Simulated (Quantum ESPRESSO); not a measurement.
## BP (F-43m): functionals and potentials for phonons

Wanted: the same phonon run on BP (F-43m) at several levels.

Method: DFT LDA, scalar-relativistic, plane waves, PseudoDojo norm-conserving pseudopotentials, in Quantum ESPRESSO 7.5.

**Measured values to reproduce.**

For BP, zinc blende (metal-flux-grown single crystal, 100 K), “Thermal expansion coefficients of high thermal conducting BAs and BP materials” (2019, arxiv:1906.04101) gives, by single-crystal XRD (Mo K-alpha): lattice constant a (cubic a at 100 K) 4.5383 ± 0.0008 Å.

“Boron phosphide under pressure: in situ study by Raman scattering and X-ray diffraction” (2015, arxiv:1505.05714) reports for BP, zinc blende, by Raman scattering, 514.5 nm, backscattering (synthetic BP; powder or crystal not specified, 300 K): Raman mode (TO at Gamma (T2), ambient spectrum) 794 cm⁻¹ [very weak band; the pressure fit in the same paper quotes about 797 cm-1].

Most raw output is cut from this account.

## Step 1: Set-up

Symmetry: F-43m, No. 216, cubic system. The conventional cell has a = 4.538 Å, b = 4.538 Å, c = 4.538 Å, α = 90.00°, β = 90.00°, γ = 90.00°. Nearest to B lie 4 P at 1.97 Å. P has 4 B at 1.97 Å nearest. Farther neighbours are not listed.

## Step 2: A first look

Before anything dear is run, a loose run with smearing shows whether this is a metal and how far the cell is from rest.

probe.in reads:

```
 &control
    calculation='scf',
    prefix='x',
    outdir='./tmp',
    pseudo_dir='./pseudo',
    tprnfor=.true.,
    tstress=.true.,
    verbosity='high',
 /
 &system
    ibrav=0,
    nat=2,
    ntyp=2,
    ecutwfc=76.0,
    occupations='smearing',
    smearing='gaussian',
    degauss=0.01,
 /
 &electrons
    conv_thr=1.0d-07,
    mixing_beta=0.7,
    electron_maxstep=100,
 /
ATOMIC_SPECIES
 B      10.8100  B.upf
 P      30.9738  P.upf
CELL_PARAMETERS angstrom
    -2.269000000    0.000000000    2.269000000
     0.000000000    2.269000000    2.269000000
    -2.269000000    2.269000000    0.000000000
ATOMIC_POSITIONS crystal
 B      0.000000000   0.000000000   0.000000000
 P      0.250000000   0.250000000   0.250000000
K_POINTS automatic
 6 6 6 0 0 0
```

The run is started by

```
> OMP_NUM_THREADS=1 mpirun -n 4 pw.x -nk 4 -in probe.in > probe.out
```

Elapsed: 1.7 s, on 4 MPI ranks of Arm Neoverse V1, shared host; 6.4 s of CPU time.

Read from the output:

- volume per atom: 11.68 Å³
- pressure: -5.466 GPa
- gap on the k-mesh: 1.315 eV

A gap of 1.3 eV opens on this mesh, so the crystal is taken as an insulator; the start stands at -5.5 GPa.

## Step 3: Relaxing the cell and atoms

The relaxation runs at a cutoff a fifth above that of the response, since stress converges more slowly with the basis than frequencies do. Forces and stress are brought to rest with tight thresholds.

relax.in reads:

```
 &control
    calculation='vc-relax',
    prefix='x',
    outdir='./tmp',
    pseudo_dir='./pseudo',
    tprnfor=.true.,
    tstress=.true.,
    forc_conv_thr=2.0d-05,
    etot_conv_thr=1.0d-07,
    nstep=40,
 /
 &system
    ibrav=0,
    nat=2,
    ntyp=2,
    ecutwfc=91,
    occupations='fixed',
    nbnd=6,
 /
 &electrons
    conv_thr=1.0d-11,
    mixing_beta=0.7,
    electron_maxstep=100,
 /
 &ions
 /
 &cell
    press_conv_thr=0.2,
 /
ATOMIC_SPECIES
 B      10.8100  B.upf
 P      30.9738  P.upf
CELL_PARAMETERS angstrom
    -2.269000000    0.000000000    2.269000000
     0.000000000    2.269000000    2.269000000
    -2.269000000    2.269000000    0.000000000
ATOMIC_POSITIONS crystal
 B      0.000000000   0.000000000   0.000000000
 P      0.250000000   0.250000000   0.250000000
K_POINTS automatic
 10 10 10 0 0 0
```

The run is started by

```
> OMP_NUM_THREADS=1 mpirun -n 4 pw.x -nk 4 -in relax.in > relax.out
```

Wall time 17 s (4 MPI ranks).

Step by step:

```csv
step,energy less that of the first step (eV),largest force (eV/Å),pressure (GPa),volume (Å³)
1,0.0000,0.0000,-5.55,23.36
2,-0.0135,0.0000,-0.94,22.71
3,-0.0138,0.0000,0.04,22.58
4,-0.0138,0.0000,0.00,22.59
5,-0.0138,0.0000,0.00,22.59
```

```csv
"conventional cell, symmetrised",before,after,change
a (Å),4.538,4.487,-1.1 %
b (Å),4.538,4.487,-1.1 %
c (Å),4.538,4.487,-1.1 %
volume (Å³/atom),11.68,11.29,-3.3 %
```

Final coordinates:

```cif
data_structure
_symmetry_space_group_name_H-M 'P 1'
_symmetry_Int_Tables_number 1
_cell_length_a 3.1729
_cell_length_b 3.1729
_cell_length_c 3.1729
_cell_angle_alpha 60.000
_cell_angle_beta 60.000
_cell_angle_gamma 60.000
_cell_volume 22.59
loop_
_atom_site_label
_atom_site_type_symbol
_atom_site_fract_x
_atom_site_fract_y
_atom_site_fract_z
_atom_site_occupancy
B1 B 0.00000 0.00000 0.00000 1
P2 P 0.25000 0.25000 0.25000 1
```

The last row of the table of steps is pw.x's closing run on a basis chosen anew for the final cell, so its energy can jump.

This step gave:

```yaml
volume_per_atom: 11.29 Å³
pressure: -0.001 GPa
gap_on_the_k_mesh: 1.163 eV
```

The volume changes by -3.3 % from the cell with which this run began.

## Step 4: Self-consistent run for the response

The response is built on this ground state, so it is converged far tighter than an energy would need. With a gap, occupations are fixed, which also allows the response to an electric field.

scf.in reads:

```
 &control
    calculation='scf',
    prefix='x',
    outdir='./tmp',
    pseudo_dir='./pseudo',
    tprnfor=.true.,
    tstress=.true.,
 /
 &system
    ibrav=0,
    nat=2,
    ntyp=2,
    ecutwfc=76.0,
    occupations='fixed',
    nbnd=6,
 /
 &electrons
    conv_thr=1.0d-12,
    mixing_beta=0.7,
    electron_maxstep=100,
 /
ATOMIC_SPECIES
 B      10.8100  B.upf
 P      30.9738  P.upf
CELL_PARAMETERS angstrom
    -2.243546484    0.000000000    2.243546484
     0.000000000    2.243546484    2.243546484
    -2.243546484    2.243546484    0.000000000
ATOMIC_POSITIONS crystal
 B      0.000000000   0.000000000   0.000000000
 P      0.250000000   0.250000000   0.250000000
K_POINTS automatic
 12 12 12 0 0 0
```

The run is started by

```
> OMP_NUM_THREADS=1 mpirun -n 4 pw.x -nk 4 -in scf.in > scf.out
```

Elapsed: 5.4 s, on 4 MPI ranks; 21 s of CPU time.

This step gave:

```yaml
pressure: -0.04600 GPa
gap_on_the_k_mesh: 1.157 eV
```

The cell stands at -0.046 GPa, close enough for phonons.

## Step 5: Zone-centre response

At q = 0 one unit cell holds all displacements; symmetry groups them into irreducible representations that are solved one by one. The response to a field gives ε∞ and the Born charges, which polar modes need.

ph.in reads:

```
phonons
 &inputph
    prefix='x',
    outdir='./tmp',
    fildyn='g.dyn',
    tr2_ph=1.0d-18,
    epsil=.true.,
 /
0.000000000000 0.000000000000 0.000000000000
```

The run is started by

```
> OMP_NUM_THREADS=1 mpirun -n 4 ph.x -nk 4 -in ph.in > ph.out
```

Wall time 65 s (4 MPI ranks); 4.3 min of CPU time.

Read from the output:

```yaml
miss_of_the_charge_sum_rule: 0.003640 e
largest_acoustic_frequency_at_the_zone_centre_before_the_sum_rule: -0.57 cm⁻¹
highest_optical_zone_centre_mode_no_lo_to_term: 821.2 cm⁻¹
lowest_optical_zone_centre_mode: 821.2 cm⁻¹
mean_high_frequency_dielectric_constant: 9.159
largest_born_charge_in_size_third_of_the_trace: 0.6451 e
```

Born charge (rows field, columns displacement), before the sum rule (e), principal values of the symmetric part by kind of site:

```csv
atom,atoms with these values,low,middle,high,mean
B1,1,-0.6451,-0.6451,-0.6451,-0.6451
P2,1,0.6415,0.6415,0.6415,0.6415
```

In full for B1:

```
-0.6451  0.0000  0.0000
 0.0000 -0.6451  0.0000
 0.0000  0.0000 -0.6451
```

High-frequency dielectric tensor:

```
9.16 0.00 0.00
0.00 9.16 0.00
0.00 0.00 9.16
```

The acoustic modes at Γ come out as far as 0.6 cm⁻¹ from zero, where they should vanish, a small numerical error; the Born charges miss their sum rule by 0.0036 e, which is good.

## Step 6: Modes with the sum rule

A rigid shift of the crystal must cost nothing, but grids and finite bases break this; the acoustic sum rule is imposed before the matrix is diagonalised again. With Born charges the intensities follow, and the static dielectric tensor.

dynmat.in reads:

```
 &input
    fildyn='g.dyn',
    asr='simple',
    fileig='dynmat.eig',
    lperm=.true.,
 /
```

The run is started by

```
> dynmat.x -in dynmat.in > dynmat.out
```

It took 0.46 s on 1 thread.

Numbers from this step:

```
mean static dielectric constant : 9.326
```

Unit eigenvectors of the mass-weighted matrix after the sum rule; no LO-TO term. Modes at Γ, with each element's share of the kinetic energy:

```csv
mode,frequency (cm⁻¹),symmetry,B %,P %
1,0.0,acoustic,26,74
2,0.0,acoustic,26,74
3,0.0,acoustic,26,74
4,821.2,T2,74,26
5,821.2,T2,74,26
6,821.2,T2,74,26
```

Displacements in mode 4 (821.2 cm⁻¹), the largest set to 1:
```
B1   0.00  1.00  0.00
P2   0.00 -0.35  0.00
```

Degenerate modes summed, no LO-TO term. Infrared lines, with heights relative to the strongest:

```csv
position (cm⁻¹),lines merged,label,"IR intensity, relative"
821,3,T2,100
```

Static dielectric tensor (ions relaxed, fixed cell):

```
9.33 0.00 0.00
0.00 9.33 0.00
0.00 0.00 9.33
```

The rule moves no optical mode by more than 0.1 cm⁻¹.

## Step 7: The LO-TO splitting (1 0 0)

A longitudinal polar mode sets up a macroscopic field that stiffens it; the term hangs on the direction from which q goes to zero.

dynmat.in reads:

```
 &input
    fildyn='g.dyn',
    asr='simple',
    fileig='dynmat.eig',
    q(1)=1.0,
    q(2)=0.0,
    q(3)=0.0,
 /
```

The run is started by

```
> dynmat.x -in dynmat.in > dynmat.out
```

The job ended after 0.45 s (1 thread).

This step gave:

* highest mode moved by the LO-TO term: 828.6 cm⁻¹

Zone-centre frequencies as printed; negative means imaginary. Modes:

```csv
mode,frequency (cm⁻¹)
1,0
2,0
3,0
4,821.2
5,821.2
6,828.6
```

The field moves one mode, from 821 to 829 cm⁻¹; the others stay.

## Step 8: Relaxing the cell and atoms, PBE, PseudoDojo NC

Each level has its own equilibrium cell, and frequencies belong to that cell.

The potential files change with the level, under the same file names as before.

This step: DFT PBE, scalar-relativistic, plane waves, PseudoDojo norm-conserving pseudopotentials (Quantum ESPRESSO 7.5).

Edit relax.in of step 3 so:

```diff
@@ -33,5 +33,5 @@
 CELL_PARAMETERS angstrom
-    -2.269000000    0.000000000    2.269000000
-     0.000000000    2.269000000    2.269000000
-    -2.269000000    2.269000000    0.000000000
+    -2.243546484    0.000000000    2.243546484
+     0.000000000    2.243546484    2.243546484
+    -2.243546484    2.243546484    0.000000000
 ATOMIC_POSITIONS crystal
```

The run is started by

```
> OMP_NUM_THREADS=1 mpirun -n 4 pw.x -nk 4 -in relax.in > relax.out
```

Elapsed: 20 s, on 4 MPI ranks; 78 s of CPU time.

Step by step:

```csv
step,energy less that of the first step (eV),largest force (eV/Å),pressure (GPa),volume (Å³)
1,0.0000,0.0000,6.95,22.59
2,-0.0191,0.0000,0.77,23.40
3,-0.0194,0.0000,0.04,23.50
4,-0.0194,0.0000,0.00,23.51
5,-0.0194,0.0000,0.00,23.51
```

```csv
"conventional cell, symmetrised",before,after,change
a (Å),4.487,4.547,+1.3 %
b (Å),4.487,4.547,+1.3 %
c (Å),4.487,4.547,+1.3 %
volume (Å³/atom),11.29,11.75,+4.1 %
```

The relaxed structure:

```cif
data_structure
_symmetry_space_group_name_H-M 'P 1'
_symmetry_Int_Tables_number 1
_cell_length_a 3.2154
_cell_length_b 3.2154
_cell_length_c 3.2154
_cell_angle_alpha 60.000
_cell_angle_beta 60.000
_cell_angle_gamma 60.000
_cell_volume 23.51
loop_
_atom_site_label
_atom_site_type_symbol
_atom_site_fract_x
_atom_site_fract_y
_atom_site_fract_z
_atom_site_occupancy
B1 B 0.00000 0.00000 0.00000 1
P2 P 0.25000 0.25000 0.25000 1
```

Read from the output:

| Item | Value |
| --- | --- |
| volume per atom | 11.75 Å³ |
| pressure | -0.001 GPa |
| gap on the k-mesh | 1.260 eV |

The volume changes by +4.1 % from the cell with which this run began.

## Step 9: Ground state, PBE, PseudoDojo NC

Edit scf.in of step 4 so:

```diff
@@ -25,5 +25,5 @@
 CELL_PARAMETERS angstrom
-    -2.243546484    0.000000000    2.243546484
-     0.000000000    2.243546484    2.243546484
-    -2.243546484    2.243546484    0.000000000
+    -2.273648564    0.000000000    2.273648564
+     0.000000000    2.273648564    2.273648564
+    -2.273648564    2.273648564    0.000000000
 ATOMIC_POSITIONS crystal
```

The run is started by

```
> OMP_NUM_THREADS=1 mpirun -n 4 pw.x -nk 4 -in scf.in > scf.out
```

The job ended after 6 s (4 MPI ranks).

This step gave:

- pressure: -0.019 GPa
- gap on the k-mesh: 1.257 eV

## Step 10: Linear response at Γ, PBE, PseudoDojo NC

It starts from a fresh copy of the ground state of step 9.

ph.in is that of step 5.

The run is started by

```
> OMP_NUM_THREADS=1 mpirun -n 4 ph.x -nk 4 -in ph.in > ph.out
```

Wall time 72 s (4 MPI ranks); 4.8 min of CPU time.

This step gave:

```yaml
miss_of_the_charge_sum_rule: 0.003420 e
largest_acoustic_frequency_at_the_zone_centre_before_the_sum_rule: -0.81 cm⁻¹
highest_optical_zone_centre_mode_no_lo_to_term: 800.0 cm⁻¹
lowest_optical_zone_centre_mode: 800.0 cm⁻¹
mean_high_frequency_dielectric_constant: 9.144
largest_born_charge_in_size_third_of_the_trace: 0.5023 e
```

Born charge (rows field, columns displacement), before the sum rule (e), principal values of the symmetric part by kind of site:

```csv
atom,atoms with these values,low,middle,high,mean
B1,1,-0.5023,-0.5023,-0.5023,-0.5023
P2,1,0.4989,0.4989,0.4989,0.4989
```

In full for P2:

```
0.4989 0.0000 0.0000
0.0000 0.4989 0.0000
0.0000 0.0000 0.4989
```

The acoustic modes at Γ come out as far as 0.8 cm⁻¹ from zero, where they should vanish, a small numerical error; the Born charges miss their sum rule by 0.0034 e, which is good.

## Step 11: Zone-centre analysis, PBE, PseudoDojo NC

dynmat.in reads:

```
 &input
    fildyn='g.dyn',
    asr='simple',
    fileig='dynmat.eig',
    lperm=.true.,
 /
```

The run is started by

```
> dynmat.x -in dynmat.in > dynmat.out
```

Run time: 0.45 s. Hardware: 1 thread.

Read from the output:

| Item | Value |
| --- | --- |
| mean static dielectric constant | 9.247 |

Unit eigenvectors of the mass-weighted matrix after the sum rule; no LO-TO term. The modes at Γ (shares of kinetic energy by element, %):

```csv
mode,frequency (cm⁻¹),symmetry,B %,P %
1,0.0,acoustic,26,74
2,0.0,acoustic,26,74
3,0.0,acoustic,26,74
4,800.0,T2,74,26
5,800.0,T2,74,26
6,800.0,T2,74,26
```

With PBE and PseudoDojo NC the highest optical mode lies at 800 cm⁻¹, -2.6 % from the first level, in a cell 4.1 % larger.

## Step 12: A frozen mode, PBE, PseudoDojo NC

The atoms are moved along one mode, by 0.015 Å at most in any Cartesian component, and the restoring forces give its frequency without the response code: a check of the response kernel of this functional.

frozen.in reads:

```
 &control
    calculation='scf',
    prefix='x',
    outdir='./tmp',
    pseudo_dir='./pseudo',
    tprnfor=.true.,
 /
 &system
    ibrav=0,
    nat=2,
    ntyp=2,
    ecutwfc=76.0,
    occupations='fixed',
    nbnd=6,
 /
 &electrons
    conv_thr=1.0d-11,
    mixing_beta=0.7,
    electron_maxstep=100,
 /
ATOMIC_SPECIES
 B      10.8100  B.upf
 P      30.9738  P.upf
CELL_PARAMETERS angstrom
    -2.273648564    0.000000000    2.273648564
     0.000000000    2.273648564    2.273648564
    -2.273648564    2.273648564    0.000000000
ATOMIC_POSITIONS crystal
 B     -0.003298663   0.003298663  -0.003298663
 P      0.251151136   0.248848864   0.251151136
K_POINTS automatic
 12 12 12 0 0 0
```

The run is started by

```
> OMP_NUM_THREADS=1 mpirun -n 4 pw.x -nk 4 -in frozen.in > frozen.out
```

Run time: 18 s. Hardware: 4 MPI ranks; 73 s of CPU time.

Read from the output:

```
gap on the k-mesh              : 1.096 eV
frequency from the forces      : 799.8 cm⁻¹
frequency from linear response : 800 cm⁻¹
```

The forces give 799.8 cm⁻¹ against 800.0 cm⁻¹ from linear response after the sum rule.

## Step 13: Relaxation, vdW-DF-cx, GBRV ultrasoft

The potential files change with the level, under the same file names as before; they were made for another functional, which input_dft overrides.

This step: DFT vdW-DF-cx, scalar-relativistic, plane waves, GBRV ultrasoft pseudopotentials (Quantum ESPRESSO 7.5).

Edit relax.in of step 8 so:

```diff
@@ -15,3 +15,5 @@
     ntyp=2,
-    ecutwfc=91,
+    ecutwfc=48,
+    ecutrho=288.0,
+    input_dft='vdw-df-cx',
     occupations='fixed',
```

The run is started by

```
> OMP_NUM_THREADS=1 mpirun -n 4 pw.x -nk 4 -in relax.in > relax.out
```

The job ended after 32 s (4 MPI ranks; 2.1 min of CPU time).

Relaxation path:

```csv
step,energy less that of the first step (eV),largest force (eV/Å),pressure (GPa),volume (Å³)
1,0.0000,0.0000,4.98,22.59
2,-0.0097,0.0000,0.51,23.16
3,-0.0099,0.0000,0.02,23.23
4,-0.0099,0.0000,0.00,23.23
5,-0.0100,0.0000,0.00,23.23
```

```csv
"conventional cell, symmetrised",before,after,change
a (Å),4.487,4.530,+0.9 %
b (Å),4.487,4.530,+0.9 %
c (Å),4.487,4.530,+0.9 %
volume (Å³/atom),11.29,11.62,+2.9 %
```

Final coordinates:

```
B P
1.0
    -2.26482    0.00000    2.26482
     0.00000    2.26482    2.26482
    -2.26482    2.26482    0.00000
B P
1 1
Direct
  0.00000 0.00000 0.00000
  0.25000 0.25000 0.25000
```

This step gave:

```
volume per atom   : 11.62 Å³
pressure          : -0.003000 GPa
gap on the k-mesh : 1.210 eV
```

The volume changes by +2.9 % from the cell with which this run began.

(Part 1 of 2 ends here.)

[Host names and launcher messages were left out of these logs when they were recorded.]

[Logs are printed without paths, hosts, clocks, repeated set-up lines and the standing remarks that a program may print on its own settings, such as how far it seeks lower states.]

[Hosts, paths, dates, database ids (printed as entryN), source tags and the programs' standing remarks are cut or masked in the printed files.]
